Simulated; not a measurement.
## GdMn2Si2: parallel and opposed starts

Aim: find out whether GdMn2Si2 carries moments, and which collinear order costs least.

Calculated with an electronic-structure code; PBE with U = 6 eV on Gd f; plane-wave spin-polarised DFT, collinear, default PAW files, self-consistent single point.

Report form: the programs' logs are mostly left out.

In doubt: couplings from runs with rigid moments are approximate, which bears on exchange couplings and what follows from them.

**1. The starting structure**

The structure is tetragonal, space group I4/mmm (No. 139). Conventional cell: a = 3.924 Å, b = 3.924 Å, c = 10.081 Å, α = 90.00°, β = 90.00°, γ = 90.00°. Nearest to Gd lie 8 Si at 3.05 Å and 8 Mn at 3.19 Å. Nearest to Mn lie 4 Si at 2.32 Å and 4 Mn at 2.77 Å and 4 Gd at 3.19 Å. Si has 4 Mn at 2.32 Å and 1 Si at 2.55 Å and 4 Gd at 3.05 Å nearest. Farther neighbours are not listed.

**2. Order 1, typed as ferro +++**

A self-consistent run from these starting moments shows which magnetic state they lead to.

All moments start parallel, the simplest order.

The input, input.yaml:

```yaml
crystal:
  lattice:
    - [-1.961948, 1.961948, 5.040335]
    - [1.961948, -1.961948, 5.040335]
    - [1.961948, 1.961948, -5.040335]
  atoms:
    - { symbol: Gd, position: [0.0, 0.0, 0.0], spin: 7.0 }
    - { symbol: Mn, position: [0.75, 0.25, 0.5], spin: 3.5 }
    - { symbol: Mn, position: [0.25, 0.75, 0.5], spin: 3.5 }
    - { symbol: Si, position: [0.626712, 0.626712, 0.0] }
    - { symbol: Si, position: [0.373288, 0.373288, 0.0] }
magnetization:
  spin_polarized: true
kpoints:
  mp_grid: { grid: [12, 12, 12] }
hamiltonian:
  xc: pbe
  hubbard: { sites: [{ species: Gd, l: f, u_eff: 6.0 }] }
scf:
  occupations: { method: fermi_dirac, width: 0.1 }
  lower_state_search: "off"
checkpoint:
  write: ground.run
  compress: false
  write_wavefunctions: false
  write_every: 100000
```

Command:

```bash
$ dft run input.yaml --threads 4 --pin off --max-ram 8192MiB --backend cpu --events-out ev --progress --plain --runs-dir out
```

Elapsed: 27 s, on 4 threads of Arm Neoverse V1, shared host; peak memory 1.1 GiB.

Site moment by atom:

| atom | site moment (μB) |
| --- | --- |
| Gd1 | 7.04 |
| Mn2 | 1.62 |
| Mn3 | 1.62 |
| Si4 | -0.07 |
| Si5 | -0.07 |

The run ends ferromagnetic, with moments up to 7.04 μB.

**3. Start 2: antiferro q=(1/2,1/2,1/2) +−+−−+**

Wavevectors q are in fractions of the reciprocal vectors of the first cell as typed.

Now an order with opposed moments, at the same cutoff and smearing.

The cell is doubled to 10 atoms to hold this order.

input.yaml, the sections that differ from step 2:

```yaml
crystal:
  lattice:
    - [-3.923896, 3.923896, 10.08067]
    - [0.0, 0.0, 10.08067]
    - [0.0, 3.923896, 0.0]
  atoms:
    - { symbol: Gd, position: [0.0, 0.0, 0.0], spin: 7.0 }
    - { symbol: Gd, position: [0.5, 0.0, 0.0], spin: -7.0 }
    - { symbol: Mn, position: [0.0, 0.25, 0.5], spin: 3.5 }
    - { symbol: Mn, position: [0.5, 0.25, 0.5], spin: -3.5 }
    - { symbol: Mn, position: [0.5, 0.75, 0.5], spin: -3.5 }
    - { symbol: Mn, position: [0.0, 0.75, 0.5], spin: 3.5 }
    - { symbol: Si, position: [0.0, 0.626712, 0.0] }
    - { symbol: Si, position: [0.5, 0.626712, 0.0] }
    - { symbol: Si, position: [0.0, 0.373288, 0.0] }
    - { symbol: Si, position: [0.5, 0.373288, 0.0] }
kpoints:
  mp_grid: { grid: [6, 12, 12] }
# magnetization, hamiltonian, scf, checkpoint: as in step 2
```

Run time: 88 s. Hardware: 4 threads; peak memory 3.3 GiB; 5.7 min of CPU time.

Site moment by atom:

| atom | site moment (μB) |
| --- | --- |
| Gd1 | 7.07 |
| Gd2 | -7.07 |
| Mn3 | 1.63 |
| Mn4 | -1.63 |
| Mn5 | -1.63 |
| Mn6 | 1.63 |
| Si7 | 0.01 |
| Si8 | -0.01 |
| Si9 | 0.01 |
| Si10 | -0.01 |

The run ends antiferromagnetic, with moments up to 7.07 μB, 58.5 meV an atom above the first run in free energy.

**4. Run 3 (antiferro q=(0,1/2,0) +−+−−+)**

The cell is doubled to 10 atoms to hold this order.

This run holds the same structure in another cell (a 11.507 → 5.754 Å, b 10.081 → 11.507 Å, c 3.924 → 5.754 Å, α 90.0 → 140.1°, β 70.1 → 140.1°, γ 28.8 → 57.7°).

input.yaml, the sections that differ from step 3:

```yaml
crystal:
  lattice:
    - [-1.961948, 1.961948, 5.040335]
    - [3.923896, -3.923896, 10.08067]
    - [1.961948, 1.961948, -5.040335]
  atoms:
    - { symbol: Gd, position: [0.0, 0.0, 0.0], spin: 7.0 }
    - { symbol: Gd, position: [0.0, 0.5, 0.0], spin: -7.0 }
    - { symbol: Mn, position: [0.75, 0.125, 0.5], spin: 3.5 }
    - { symbol: Mn, position: [0.75, 0.625, 0.5], spin: -3.5 }
    - { symbol: Mn, position: [0.25, 0.375, 0.5], spin: -3.5 }
    - { symbol: Mn, position: [0.25, 0.875, 0.5], spin: 3.5 }
    - { symbol: Si, position: [0.626712, 0.313356, 0.0] }
    - { symbol: Si, position: [0.626712, 0.813356, 0.0] }
    - { symbol: Si, position: [0.373288, 0.186644, 0.0] }
    - { symbol: Si, position: [0.373288, 0.686644, 0.0] }
kpoints:
  mp_grid: { grid: [12, 6, 12] }
# magnetization, hamiltonian, scf, checkpoint: as in step 3
```

Wall time 1.8 min (4 threads); peak memory 4.3 GiB; 6.9 min of CPU time.

Site moment by atom:

| atom | site moment (μB) |
| --- | --- |
| Gd1 | 7.07 |
| Gd2 | -7.07 |
| Mn3 | 1.70 |
| Mn4 | -1.70 |
| Mn5 | -1.70 |
| Mn6 | 1.70 |
| Si7 | 0.02 |
| Si8 | -0.02 |
| Si9 | -0.02 |
| Si10 | 0.02 |

The run ends antiferromagnetic, with moments up to 7.07 μB, 25.2 meV an atom above the first run in free energy.

**5. Order 4, typed as antiferro q=(0,0,1/2) +−+−−+**

This order needs a doubled cell of 10 atoms.

This run holds the same structure in another cell (b 11.507 → 5.754 Å, c 5.754 → 11.507 Å).

input.yaml, the sections that differ from step 4:

```yaml
crystal:
  lattice:
    - [-1.961948, 1.961948, 5.040335]
    - [1.961948, -1.961948, 5.040335]
    - [3.923896, 3.923896, -10.08067]
  atoms:
    - { symbol: Gd, position: [0.0, 0.0, 0.0], spin: 7.0 }
    - { symbol: Gd, position: [0.0, 0.0, 0.5], spin: -7.0 }
    - { symbol: Mn, position: [0.75, 0.25, 0.25], spin: 3.5 }
    - { symbol: Mn, position: [0.75, 0.25, 0.75], spin: -3.5 }
    - { symbol: Mn, position: [0.25, 0.75, 0.25], spin: -3.5 }
    - { symbol: Mn, position: [0.25, 0.75, 0.75], spin: 3.5 }
    - { symbol: Si, position: [0.626712, 0.626712, 0.0] }
    - { symbol: Si, position: [0.626712, 0.626712, 0.5] }
    - { symbol: Si, position: [0.373288, 0.373288, 0.0] }
    - { symbol: Si, position: [0.373288, 0.373288, 0.5] }
kpoints:
  mp_grid: { grid: [12, 12, 6] }
# magnetization, hamiltonian, scf, checkpoint: as in step 4
```

It took 2.4 min on 4 threads; peak memory 4.6 GiB.

The run ends antiferromagnetic, with moments up to 7.07 μB, 48.1 meV an atom above the first run in free energy.

**6. Start 5: antiferro q=(1/2,1/2,1/2) +−+−+−**

The cell is doubled to 10 atoms to hold this order.

input.yaml, the sections that differ from step 5:

```yaml
crystal:
  lattice:
    - [-3.923896, 3.923896, 10.08067]
    - [0.0, 0.0, 10.08067]
    - [0.0, 3.923896, 0.0]
  atoms:
    - { symbol: Gd, position: [0.0, 0.0, 0.0], spin: 7.0 }
    - { symbol: Gd, position: [0.5, 0.0, 0.0], spin: -7.0 }
    - { symbol: Mn, position: [0.0, 0.25, 0.5], spin: 3.5 }
    - { symbol: Mn, position: [0.5, 0.25, 0.5], spin: -3.5 }
    - { symbol: Mn, position: [0.5, 0.75, 0.5], spin: 3.5 }
    - { symbol: Mn, position: [0.0, 0.75, 0.5], spin: -3.5 }
    - { symbol: Si, position: [0.0, 0.626712, 0.0] }
    - { symbol: Si, position: [0.5, 0.626712, 0.0] }
    - { symbol: Si, position: [0.0, 0.373288, 0.0] }
    - { symbol: Si, position: [0.5, 0.373288, 0.0] }
kpoints:
  mp_grid: { grid: [6, 12, 12] }
# magnetization, hamiltonian, scf, checkpoint: as in step 5
```

Run time: 73 s. Hardware: 4 threads; peak memory 2.1 GiB.

The run ends antiferromagnetic, with moments up to 7.07 μB, 8.01 meV an atom below the first run in free energy.

**7. Order 6, typed as antiferro q=(0,0,1/2) +−+−+−**

This order needs a doubled cell of 10 atoms.

input.yaml, the sections that differ from step 6:

```yaml
crystal:
  lattice:
    - [-1.961948, 1.961948, 5.040335]
    - [1.961948, -1.961948, 5.040335]
    - [3.923896, 3.923896, -10.08067]
  atoms:
    - { symbol: Gd, position: [0.0, 0.0, 0.0], spin: 7.0 }
    - { symbol: Gd, position: [0.0, 0.0, 0.5], spin: -7.0 }
    - { symbol: Mn, position: [0.75, 0.25, 0.25], spin: 3.5 }
    - { symbol: Mn, position: [0.75, 0.25, 0.75], spin: -3.5 }
    - { symbol: Mn, position: [0.25, 0.75, 0.25], spin: 3.5 }
    - { symbol: Mn, position: [0.25, 0.75, 0.75], spin: -3.5 }
    - { symbol: Si, position: [0.626712, 0.626712, 0.0] }
    - { symbol: Si, position: [0.626712, 0.626712, 0.5] }
    - { symbol: Si, position: [0.373288, 0.373288, 0.0] }
    - { symbol: Si, position: [0.373288, 0.373288, 0.5] }
kpoints:
  mp_grid: { grid: [12, 12, 6] }
# magnetization, hamiltonian, scf, checkpoint: as in step 6
```

Wall time 2.1 min (4 threads); peak memory 2.9 GiB; 8.2 min of CPU time.

The run ends antiferromagnetic, with moments up to 7.08 μB, 39.0 meV an atom above the first run in free energy.

**8. Energies of the orders**

Lowest of the starts tried; no proof of the ground state. Ranking, by row:

| typed order | final state | order kept | energy over the lowest (meV an atom) | energy (meV a magnetic atom) | largest moment (μB) | net moment (μB a cell) | atoms |
| --- | --- | --- | --- | --- | --- | --- | --- |
| antiferro q=(1/2,1/2,1/2) +-+-+- | antiferromagnetic | yes | 0 | 0 | 7.073 | 0 | 10 |
| ferro +++ | ferromagnetic | yes | 8.014 | 13.36 | 7.039 | 10.45 | 5 |
| antiferro q=(0,1/2,0) +-+--+ | antiferromagnetic | yes | 33.17 | 55.28 | 7.068 | 0 | 10 |
| antiferro q=(0,0,1/2) +-+-+- | antiferromagnetic | yes | 46.97 | 78.29 | 7.076 | 0 | 10 |
| antiferro q=(0,0,1/2) +-+--+ | antiferromagnetic | yes | 56.07 | 93.45 | 7.073 | 0 | 10 |
| antiferro q=(1/2,1/2,1/2) +-+--+ | antiferromagnetic | yes | 66.51 | 110.9 | 7.075 | 0 | 10 |

**9. Check by the couplings**

Couplings from a run on the lowest state (rigid moments), the nearest shells, then any above a tenth of the largest J:

| pair | distance (Å) | mean J (meV) | range within the shell (meV) |
| --- | --- | --- | --- |
| Mn–Mn | 2.77 | 12.5 | 0 |
| Gd–Mn | 3.19 | -1.02 | 1.1 |
| Gd–Gd | 3.92 | 0.0840 | 0 |
| Mn–Mn | 3.92 | 6.94 | 0.12 |
| Mn–Mn | 5.04 | -0.690 | 0 |
| Gd–Mn | 5.06 | -0.158 | 0.12 |
| Gd–Gd | 5.55 | 0.00294 | 0 |
| Mn–Mn | 5.55 | 0.0120 | 0 |
| Mn–Mn | 5.75 | 1.57 | 0 |

With E = −Σ J e·e over ordered pairs, summed pair by pair out to 6.40 Å, the orders cost (meV a magnetic atom):

| typed order | self-consistent | from the couplings |
| --- | --- | --- |
| antiferro q=(1/2,1/2,1/2) +-+-+- | 0.0 | 0.0 |
| ferro +++ | 13.4 | 10.4 |
| antiferro q=(0,1/2,0) +-+--+ | 55.3 | 55.0 |
| antiferro q=(0,0,1/2) +-+-+- | 78.3 | 69.7 |
| antiferro q=(0,0,1/2) +-+--+ | 93.5 | 84.5 |
| antiferro q=(1/2,1/2,1/2) +-+--+ | 110.9 | 94.3 |

**10. What came out**

```
lowest state found                : antiferromagnetic (typed antiferro q=(1/2,1/2,1/2) +−+−+−)
largest site moment in that state : 7.07 μB
net moment a cell in that state   : 0 μB
next state                        : ferromagnetic, 13.4 meV a magnetic atom higher
```

What this shows: Of the runs that finished, the antiferromagnetic state from the start «antiferro q=(1/2,1/2,1/2) +−+−+−» lies lowest, with moments up to 7.07 μB, 13 meV a magnetic atom below the next, a ferromagnetic state. A coupling run on the lowest state with moments reads a negative rotation (-18 meV a cell at q = (0.12, 0.12, 0.00) of its cell, a point of a coarse mesh), so another order, collinear or not, may lie lower; for orders in the ranking the self-consistent energies outweigh this reading. The couplings rank the orders as the self-consistent runs do; the largest miss is 16.5 meV, on an order at 111 meV.

**Limits.** Only free energies at a smearing of 0.1 eV are compared; with states at the Fermi level the differences shift at zero width. Only 6 distinct end states were reached, which is no proof of the ground state: further patterns and wavevectors are not in the ranking. The cell is a computed entry of a database, at its computed volume; whether it is the phase that this substance takes at low temperature was not checked, so the results belong to this structure alone. The program's own search for lower states was off in the run that this rests on. The 4f shell is half filled, so it carries no orbital moment to first order.

[Logs and program files are shortened in this print: banners, set-up blocks, solver, clock and traceback lines can be left out without a mark of their own.]

[Logs are printed without paths, hosts, clocks, repeated set-up lines and the standing remarks that a program may print on its own settings, such as how far it seeks lower states.]

[Hosts, paths, dates, database ids (printed as entryN), source tags and the programs' standing remarks are cut or masked in the printed files.]

[Where a cell is said to come from a database of computed structures, the database is the Materials Project.]
